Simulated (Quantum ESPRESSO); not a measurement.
# LiCl (Fm-3m): cell and dielectric tensors by ph.x

Aim: the relaxed cell of LiCl (Fm-3m) and its electronic and static dielectric tensors, which screen a charged defect from its periodic copies.

Main program and level: Quantum ESPRESSO 7.5; Quantum ESPRESSO plane-wave DFT, PBEsol, GBRV 1.5 PBEsol potentials.

### 1. Starting point

The structure is cubic, space group Fm-3m (No. 225). The conventional cell has a = 5.084 Å, b = 5.084 Å, c = 5.084 Å, α = 90.00°, β = 90.00°, γ = 90.00°. Li has 6 Cl at 2.54 Å nearest. Cl has 6 Li at 2.54 Å nearest. Farther neighbours and most contacts between anions are not listed.

### 2. Relaxing cell and atoms

Linear response needs a structure at rest, so cell and atoms are relaxed first, and a last SCF run takes the basis of the final cell.

Input file pw.in:

```
&CONTROL
  calculation = 'vc-relax'
  prefix = 'pwscf'
  outdir = './tmp'
  pseudo_dir = './pseudo'
  tprnfor = .true.
  tstress = .true.
  disk_io = 'low'
  nstep = 70
  forc_conv_thr = 0.00019
  etot_conv_thr = 0.0001
/
&SYSTEM
  ibrav = 0
  nat = 2
  ntyp = 2
  ecutwfc = 40
  ecutrho = 324
  nbnd = 9
  occupations = 'fixed'
/
&ELECTRONS
  conv_thr = 2d-09
  electron_maxstep = 100
  mixing_beta = 0.5
/
&IONS
  ion_dynamics = 'bfgs'
/
&CELL
  press_conv_thr = 0.3
/
ATOMIC_SPECIES
Li     6.9400 li_pbesol_v1.4.uspp.F.UPF
Cl    35.4500 cl_pbesol_v1.4.uspp.F.UPF
CELL_PARAMETERS angstrom
   0.0000000000    2.5421223000    2.5421223000
   2.5421223000    0.0000000000    2.5421223000
   2.5421223000    2.5421223000    0.0000000000
ATOMIC_POSITIONS crystal
Li     0.0000000000    0.0000000000    0.0000000000
Cl     0.5000000000    0.5000000000    0.5000000000
K_POINTS automatic
9 9 9 0 0 0
```

On the command line:

```console
> OMP_NUM_THREADS=1 mpirun -n 4 pw.x -nk 4 -in pw.in > pw.out
```

What it wrote:

```text
[shortened: banners, details of potentials and solvers, and blank lines are left out]
     Message from routine setup:
     using ibrav=0 with symmetry is DISCOURAGED, use correct ibrav instead
     K-points division:     npool     =       4
     G-vector sticks info
     bravais-lattice index     =            0
     lattice parameter (alat)  =       6.7938  a.u.
     unit-cell volume          =     221.7256 (a.u.)^3
     number of atoms/cell      =            2
     number of atomic types    =            2
     number of electrons       =        10.00
     number of Kohn-Sham states=            9
     kinetic-energy cutoff     =      40.0000  Ry
     charge density cutoff     =     324.0000  Ry
     scf convergence threshold =      2.0E-09
     mixing beta               =       0.5000
     number of iterations used =            8  plain     mixing
     energy convergence thresh.=      1.0E-04
     force convergence thresh. =      1.9E-04
     press convergence thresh. =      3.0E-01
     Exchange-correlation= SLA  PW   PSX  PSC
                           (   1   4  10   8   0   0   0)
     nstep                     =           70
     crystal axes: (cart. coord. in units of alat)
               a(1) = (   0.000000   0.707107   0.707107 )
               a(2) = (   0.707107   0.000000   0.707107 )
               a(3) = (   0.707107   0.707107   0.000000 )
     PseudoPot. # 1 for Li read from file:
     li_pbesol_v1.4.uspp.F.UPF
     Pseudo is Ultrasoft, Zval =  3.0
     PseudoPot. # 2 for Cl read from file:
     cl_pbesol_v1.4.uspp.F.UPF
     Pseudo is Ultrasoft + core correction, Zval =  7.0
[...]
atomic species   valence    mass     pseudopotential
     Li                3.00     6.94000     Li( 1.00)
     Cl                7.00    35.45000     Cl( 1.00)
     48 Sym. Ops., with inversion, found
     site n.     atom                  positions (alat units)
         1        Li     tau(   1) = (   0.0000000   0.0000000   0.0000000  )
         2        Cl     tau(   2) = (   0.7071068   0.7071068   0.7071068  )
     number of k points=    35
                       cart. coord. in units 2pi/alat
        k(    1) = (   0.0000000   0.0000000   0.0000000), wk =   0.0027435
        k(    2) = (   0.0785674   0.0785674  -0.0785674), wk =   0.0219479
[...]
Dense  grid:    22075 G-vectors     FFT dimensions: (  40,  40,  40)
     Smooth grid:     7631 G-vectors     FFT dimensions: (  27,  27,  27)
     starting charge       9.5492, renormalised to      10.0000
     Self-consistent Calculation
     iteration #  1     ecut=    40.00 Ry     beta= 0.50
     total energy              =     -47.84466786 Ry
     estimated scf accuracy    <       0.01900488 Ry
     iteration #  2     ecut=    40.00 Ry     beta= 0.50
[...]
total energy              =     -47.84386306 Ry
     estimated scf accuracy    <          4.7E-09 Ry
     iteration # 11     ecut=    40.00 Ry     beta= 0.50
[...]
k = 0.0000 0.0000 0.0000 (   941 PWs)   bands (ev):
   -40.9302 -11.6344   1.8522   1.8522   1.8522   8.1325  13.5283  13.5283
[...]
k = 0.0786 0.0786-0.0786 (   938 PWs)   bands (ev):
   -40.9298 -11.5698   1.3977   1.8169   1.8169   8.5236  12.8867  13.5333
[...]
[... the bands of further k-points are left out ...]
     highest occupied, lowest unoccupied level (ev):     1.8522    8.1325
!    total energy              =     -47.84386306 Ry
     estimated scf accuracy    <          2.1E-10 Ry
[...]
convergence has been achieved in  11 iterations
     Forces acting on atoms (cartesian axes, Ry/au):
     atom    1 type  1   force =    -0.00000000    0.00000000   -0.00000000
     atom    2 type  2   force =     0.00000000    0.00000000   -0.00000000
     Total force =     0.000000     Total SCF correction =     0.000000
          total   stress  (Ry/bohr**3)                   (kbar)     P=       -4.22
  -0.00002871  -0.00000000  -0.00000000           -4.22       -0.00       -0.00
  -0.00000000  -0.00002871  -0.00000000           -0.00       -4.22       -0.00
[...]
number of scf cycles    =   1
     number of bfgs steps    =   0
     enthalpy           new  =     -47.8438630591 Ry
     new trust radius        =       0.0021372859 bohr
[...]
new unit-cell volume =    221.24861 a.u.^3 (    32.78566 Ang^3 )
[...]
CELL_PARAMETERS (angstrom)
  -0.000000000   2.540297896   2.540297896
   2.540297896  -0.000000000   2.540297896
[...]
ATOMIC_POSITIONS (crystal)
Li               0.0000000000       -0.0000000000        0.0000000000
Cl               0.5000000000        0.5000000000        0.5000000000
[...]
Self-consistent Calculation
[...]
k = 0.0000 0.0000 0.0000 (   941 PWs)   bands (ev):
[...]
k = 0.0787 0.0787-0.0787 (   938 PWs)   bands (ev):
[...]
[... the bands of further k-points are left out ...]
     highest occupied, lowest unoccupied level (ev):     1.9002    8.2122
!    total energy              =     -47.84389027 Ry
[...]
convergence has been achieved in   4 iterations
     Forces acting on atoms (cartesian axes, Ry/au):
[...]
Total force =     0.000000     Total SCF correction =     0.000000
          total   stress  (Ry/bohr**3)                   (kbar)     P=       -2.45
[...]
number of scf cycles    =   3
     number of bfgs steps    =   2
     enthalpy           old  =     -47.8438757151 Ry
     enthalpy           new  =     -47.8438902665 Ry
     CASE: enthalpy          _new < enthalpy          _old
     new trust radius        =       0.0048045774 bohr
[...]
new unit-cell volume =    219.46582 a.u.^3 (    32.52148 Ang^3 )
[...]
CELL_PARAMETERS (angstrom)
[...]
ATOMIC_POSITIONS (crystal)
[...]
Self-consistent Calculation
[...]
k = 0.0000 0.0000 0.0000 (   941 PWs)   bands (ev):
[...]
k = 0.0789 0.0789-0.0789 (   938 PWs)   bands (ev):
[...]
[... the bands of further k-points are left out ...]
     highest occupied, lowest unoccupied level (ev):     1.9640    8.3182
!    total energy              =     -47.84390329 Ry
[...]
convergence has been achieved in   4 iterations
     Forces acting on atoms (cartesian axes, Ry/au):
[...]
Total force =     0.000000     Total SCF correction =     0.000000
          total   stress  (Ry/bohr**3)                   (kbar)     P=        0.01
[...]
bfgs converged in   5 scf cycles and   4 bfgs steps
[...]
End of BFGS Geometry Optimization
     Final enthalpy           =     -47.8439032864 Ry
[...]
new unit-cell volume =    218.97292 a.u.^3 (    32.44844 Ang^3 )
[...]
CELL_PARAMETERS (angstrom)
[...]
ATOMIC_POSITIONS (crystal)
[...]
Self-consistent Calculation
[...]
c_bands:  2 eigenvalues not converged
     c_bands:  1 eigenvalues not converged
     c_bands:  2 eigenvalues not converged
     c_bands:  1 eigenvalues not converged
[...]
End of self-consistent calculation
          k = 0.0000 0.0000 0.0000 (   941 PWs)   bands (ev):
   -40.7990 -11.5693   1.9640   1.9640   1.9640   8.3182  13.6471  13.6471
    13.6471
          k = 0.0789 0.0789-0.0789 (   932 PWs)   bands (ev):
   -40.7986 -11.5030   1.5019   1.9279   1.9279   8.7097  13.0105  13.6578
    13.6578
     [... the bands of further k-points are left out ...]
     highest occupied, lowest unoccupied level (ev):     1.9640    8.3182
!    total energy              =     -47.84390297 Ry
[...]
The total energy is the sum of the following terms:
     one-electron contribution =      -9.91630793 Ry
     hartree contribution      =       7.39976506 Ry
     xc contribution           =     -12.75065515 Ry
     ewald contribution        =     -32.57670495 Ry
     convergence has been achieved in  12 iterations
     Forces acting on atoms (cartesian axes, Ry/au):
     atom    1 type  1   force =     0.00000000    0.00000000    0.00000000
     atom    2 type  2   force =    -0.00000000    0.00000000    0.00000000
     Total force =     0.000000     Total SCF correction =     0.000000
          total   stress  (Ry/bohr**3)                   (kbar)     P=        0.01
   0.00000010  -0.00000000   0.00000000            0.01       -0.00        0.00
  -0.00000000   0.00000010   0.00000000           -0.00        0.01        0.00
[...]
JOB DONE.
```

Wall time 12 s (4 MPI ranks of Arm Neoverse V1, shared host); peak memory 0.29 GiB.

The volume goes from 32.86 to 32.45 Å³, a change of -1.2 %.

### 3. Response to a field and to displacements

After an SCF run on the relaxed cell, ph.x solves the response to a uniform field (electronic tensor, Born charges) and to each displacement at the zone centre; dynmat.x imposes the sum rule and adds the polar modes' share, which gives the static tensor.

Input file pw.in:

```
&CONTROL
  calculation = 'scf'
  prefix = 'pwscf'
  outdir = './tmp'
  pseudo_dir = './pseudo'
  tprnfor = .true.
  disk_io = 'low'
/
&SYSTEM
  ibrav = 0
  nat = 2
  ntyp = 2
  ecutwfc = 40
  ecutrho = 324
  nbnd = 9
  occupations = 'fixed'
/
&ELECTRONS
  conv_thr = 2d-09
  electron_maxstep = 100
  mixing_beta = 0.5
/
ATOMIC_SPECIES
Li     6.9400 li_pbesol_v1.4.uspp.F.UPF
Cl    35.4500 cl_pbesol_v1.4.uspp.F.UPF
CELL_PARAMETERS angstrom
   0.0000000000    2.5315583426    2.5315583426
   2.5315583426    0.0000000000    2.5315583426
   2.5315583426    2.5315583426    0.0000000000
ATOMIC_POSITIONS crystal
Li     0.0000000000    0.0000000000    0.0000000000
Cl     0.5000000000    0.5000000000    0.5000000000
K_POINTS automatic
8 8 8 0 0 0
```

Input file ph.in:

```
dielectric tensors
&INPUTPH
  prefix = 'pwscf'
  outdir = './tmp'
  tr2_ph = 1d-15
  epsil = .true.
  trans = .true.
  fildyn = 'dyn'
  alpha_mix(1) = 0.5
/
0.0 0.0 0.0
```

Input file dynmat.in:

```
&INPUT
  fildyn = 'dyn'
  asr = 'crystal'
  lperm = .true.
/
```

On the command line:

```console
> OMP_NUM_THREADS=1 mpirun -n 4 pw.x -nk 4 -in pw.in > pw.out
> OMP_NUM_THREADS=1 mpirun -n 4 ph.x -nk 4 -in ph.in > ph.out
> OMP_NUM_THREADS=1 dynmat.x -in dynmat.in > dynmat.out
```

What it wrote:

```text
[shortened: banners, details of potentials and solvers, and blank lines are left out]
[banner, memory and clock lines left out]
     ./tmp/pwscf.save/
     IMPORTANT: XC functional enforced from input :
     Exchange-correlation= PBESOL
                           (   1   4  10   8   0   0   0)
     Any further DFT definition will be discarded
     Please, verify this is what you really want
     G-vector sticks info
     Number and degeneracy of irreps per q-point
       N         xq(1)         xq(2)         xq(3)   N irreps
       1   0.000000000   0.000000000   0.000000000       2
        3   3
     Calculation of q =    0.0000000   0.0000000   0.0000000
     dielectric tensors
     bravais-lattice index     =            0
     lattice parameter (alat)  =       6.7655  a.u.
     unit-cell volume          =     218.9729 (a.u.)^3
     number of atoms/cell      =            2
     number of atomic types    =            2
     kinetic-energy cut-off    =      40.0000  Ry
     charge density cut-off    =     324.0000  Ry
     convergence threshold     =      1.0E-15
     beta                      =       0.5000
     number of iterations used =            4
     Exchange-correlation= PBESOL
                           (   1   4  10   8   0   0   0)
     crystal axes: (cart. coord. in units of alat)
               a(1) = (  0.0000  0.7071  0.7071 )
               a(2) = (  0.7071  0.0000  0.7071 )
               a(3) = (  0.7071  0.7071  0.0000 )
     Atoms inside the unit cell:
     site n.  atom      mass           positions (alat units)
        1  Li      6.9400   tau(    1) = (    0.00000    0.00000    0.00000  )
        2  Cl     35.4500   tau(    2) = (    0.70711    0.70711    0.70711  )
     Computing dynamical matrix for
                    q = (   0.0000000   0.0000000   0.0000000 )
     49 Sym.Ops. (with q -> -q+G )
     G cutoff =  375.6547  (  21595 G-vectors)     FFT grid: ( 40, 40, 40)
     G cutoff =  185.5085  (   7583 G-vectors)  smooth grid: ( 27, 27, 27)
     number of k points=    29
                       cart. coord. in units 2pi/alat
        k(    1) = (   0.0000000   0.0000000   0.0000000), wk =   0.0039062
        k(    2) = (   0.0883883   0.0883883  -0.0883883), wk =   0.0312500
[...]
PseudoPot. # 1 for Li read from file:
     li_pbesol_v1.4.uspp.F.UPF
     Pseudo is Ultrasoft, Zval =  3.0
     PseudoPot. # 2 for Cl read from file:
     cl_pbesol_v1.4.uspp.F.UPF
     Pseudo is Ultrasoft + core correction, Zval =  7.0
[...]
Mode symmetry, O_h (m-3m)  point group:
     Electric field:
     Dielectric constant
     Born effective charges as d Force / d E
     Atomic displacements:
     There are    2 irreducible representations
     Representation     1      3 modes -  To be done
     Representation     2      3 modes -  To be done
     Alpha used in Ewald sum =   2.8000
     Electric Fields Calculation
      thresh= 1.000E-02 alpha_mix =  0.500 |ddv_scf|^2 =  1.451E-07
      thresh= 3.809E-05 alpha_mix =  0.500 |ddv_scf|^2 =  5.691E-09
      thresh= 7.544E-06 alpha_mix =  0.500 |ddv_scf|^2 =  1.205E-09
      thresh= 3.471E-06 alpha_mix =  0.500 |ddv_scf|^2 =  2.048E-12
      thresh= 1.431E-07 alpha_mix =  0.500 |ddv_scf|^2 =  1.449E-14
      thresh= 1.204E-08 alpha_mix =  0.500 |ddv_scf|^2 =  1.213E-15
      thresh= 3.484E-09 alpha_mix =  0.500 |ddv_scf|^2 =  4.285E-18
     End of electric fields calculation
          Dielectric constant in cartesian axis
          (       3.073576566      -0.000000000       0.000000000 )
          (      -0.000000000       3.073576566       0.000000000 )
          (       0.000000000       0.000000000       3.073576566 )
          Effective charges (d Force / dE) in cartesian axis without acoustic sum rule applied (asr)
           atom    1  Li    Mean Z*:        1.17476
      Ex  (        1.17476        0.00000       -0.00000 )
      Ey  (        0.00000        1.17476        0.00000 )
      Ez  (       -0.00000        0.00000        1.17476 )
           atom    2  Cl    Mean Z*:       -1.17546
      Ex  (       -1.17546       -0.00000       -0.00000 )
      Ey  (       -0.00000       -1.17546       -0.00000 )
      Ez  (       -0.00000       -0.00000       -1.17546 )
          Effective charges Sum: Mean:       -0.00070
             -0.00070       -0.00000       -0.00000
             -0.00000       -0.00070       -0.00000
[...]
Effective charges (d Force / dE) in cartesian axis with asr applied:
           atom    1  Li    Mean Z*:        1.17511
      E*x (        1.17511        0.00000        0.00000 )
      E*y (        0.00000        1.17511        0.00000 )
      E*z (        0.00000        0.00000        1.17511 )
           atom    2  Cl    Mean Z*:       -1.17511
      E*x (       -1.17511       -0.00000       -0.00000 )
      E*y (       -0.00000       -1.17511       -0.00000 )
      E*z (       -0.00000       -0.00000       -1.17511 )
     Representation #   1 modes #   1   2   3
     Self-consistent Calculation
[...]
Self-consistent Calculation
      thresh= 1.000E-02 alpha_mix =  0.500 |ddv_scf|^2 =  8.957E-08
      thresh= 2.993E-05 alpha_mix =  0.500 |ddv_scf|^2 =  1.510E-08
      thresh= 1.229E-05 alpha_mix =  0.500 |ddv_scf|^2 =  2.508E-10
      thresh= 1.584E-06 alpha_mix =  0.500 |ddv_scf|^2 =  1.238E-11
      thresh= 3.519E-07 alpha_mix =  0.500 |ddv_scf|^2 =  4.757E-14
      thresh= 2.181E-08 alpha_mix =  0.500 |ddv_scf|^2 =  3.358E-15
      thresh= 5.795E-09 alpha_mix =  0.500 |ddv_scf|^2 =  3.803E-17
     End of self-consistent calculation
     Convergence has been achieved
     Number of q in the star =    1
     List of q in the star:
          1   0.000000000   0.000000000   0.000000000
          Dielectric constant in cartesian axis
          (       3.073576566      -0.000000000       0.000000000 )
          (      -0.000000000       3.073576566       0.000000000 )
          (       0.000000000       0.000000000       3.073576566 )
          Effective charges (d Force / dE) in cartesian axis without acoustic sum rule applied (asr)
           atom    1  Li    Mean Z*:        1.17476
      Ex  (        1.17476        0.00000       -0.00000 )
      Ey  (        0.00000        1.17476        0.00000 )
      Ez  (       -0.00000        0.00000        1.17476 )
           atom    2  Cl    Mean Z*:       -1.17546
      Ex  (       -1.17546       -0.00000       -0.00000 )
      Ey  (       -0.00000       -1.17546       -0.00000 )
      Ez  (       -0.00000       -0.00000       -1.17546 )
          Effective charges Sum: Mean:       -0.00070
             -0.00070       -0.00000       -0.00000
             -0.00000       -0.00070       -0.00000
[...]
Effective charges (d Force / dE) in cartesian axis with asr applied:
           atom    1  Li    Mean Z*:        1.17511
      E*x (        1.17511        0.00000        0.00000 )
      E*y (        0.00000        1.17511        0.00000 )
      E*z (        0.00000        0.00000        1.17511 )
           atom    2  Cl    Mean Z*:       -1.17511
      E*x (       -1.17511       -0.00000       -0.00000 )
      E*y (       -0.00000       -1.17511       -0.00000 )
      E*z (       -0.00000       -0.00000       -1.17511 )
     Diagonalizing the dynamical matrix
     q = (    0.000000000   0.000000000   0.000000000 )
 **************************************************************************
     freq (    1) =      -0.699305 [THz] =     -23.326321 [cm-1]
     freq (    2) =      -0.699305 [THz] =     -23.326321 [cm-1]
     freq (    3) =      -0.699305 [THz] =     -23.326321 [cm-1]
     freq (    4) =       6.058923 [THz] =     202.103916 [cm-1]
     freq (    5) =       6.058923 [THz] =     202.103916 [cm-1]
     freq (    6) =       6.058923 [THz] =     202.103916 [cm-1]
 **************************************************************************
     Mode symmetry, O_h (m-3m)  point group:
     freq (   1-   3) =        -23.3  [cm-1]   --> T_1u G_15  G_4- I
     freq (   4-   6) =        202.1  [cm-1]   --> T_1u G_15  G_4- I
     INITIALIZATION:
     DIELECTRIC CONSTANT AND EFFECTIVE CHARGES:
     DYNAMICAL MATRIX:
      Additional routines
```

Run time: 35 s. Hardware: 4 MPI ranks; peak memory 0.36 GiB; 2.3 min of CPU time.

dynmat.x ends with

```
# mode   [cm-1]    [THz]      IR
    1      0.00    0.0000    0.0000
    2      0.00    0.0000    0.0000
    3      0.00    0.0000    0.0000
    4    204.06    6.1175    5.4893
    5    204.06    6.1175    5.4893
    6    204.06    6.1175    5.4893

Electronic dielectric permittivity tensor (relative, adimensional)
         3.073577   -0.000000    0.000000
        -0.000000    3.073577    0.000000
         0.000000    0.000000    3.073577

 ... with zone-center polar mode contributions
        11.738518    0.000000    0.000000
         0.000000   11.738518    0.000000
         0.000000    0.000000   11.738518
```

Electronic dielectric tensor:

```
3.07 0.00 0.00
0.00 3.07 0.00
0.00 0.00 3.07
```

Static dielectric tensor:

```
11.74  0.00  0.00
 0.00 11.74  0.00
 0.00  0.00 11.74
```

Optical modes at the zone centre without the long-range field (cm⁻¹): 204, 204, 204.

### 4. Outcome

```yaml
electronic_dielectric_constant_mean: 3.07
static_dielectric_constant_mean: 11.74
lowest_optical_mode: 204 cm⁻¹
highest_optical_mode_without_the_long_range_field: 204 cm⁻¹
```

What this shows: The electrons alone screen by 3.07 on average and the ions raise this to 11.74, so the ions give 74 % of the static constant. All optical modes are real, so the cell is stable against zone-centre distortions; other wavevectors weren't tested. Before the sum rule the lowest modes stood at -23 cm⁻¹, a measure of the numerical error of soft modes. A semilocal functional tends to give too large an electronic constant, the mesh wasn't converged for it, and all is harmonic and at 0 K.

[Logs are printed without paths, hosts, clocks, repeated set-up lines and the standing remarks that a program may print on its own settings, such as how far it seeks lower states.]

[Hosts, paths, dates, database ids (printed as entryN), source tags and the programs' standing remarks are cut or masked in the printed files.]
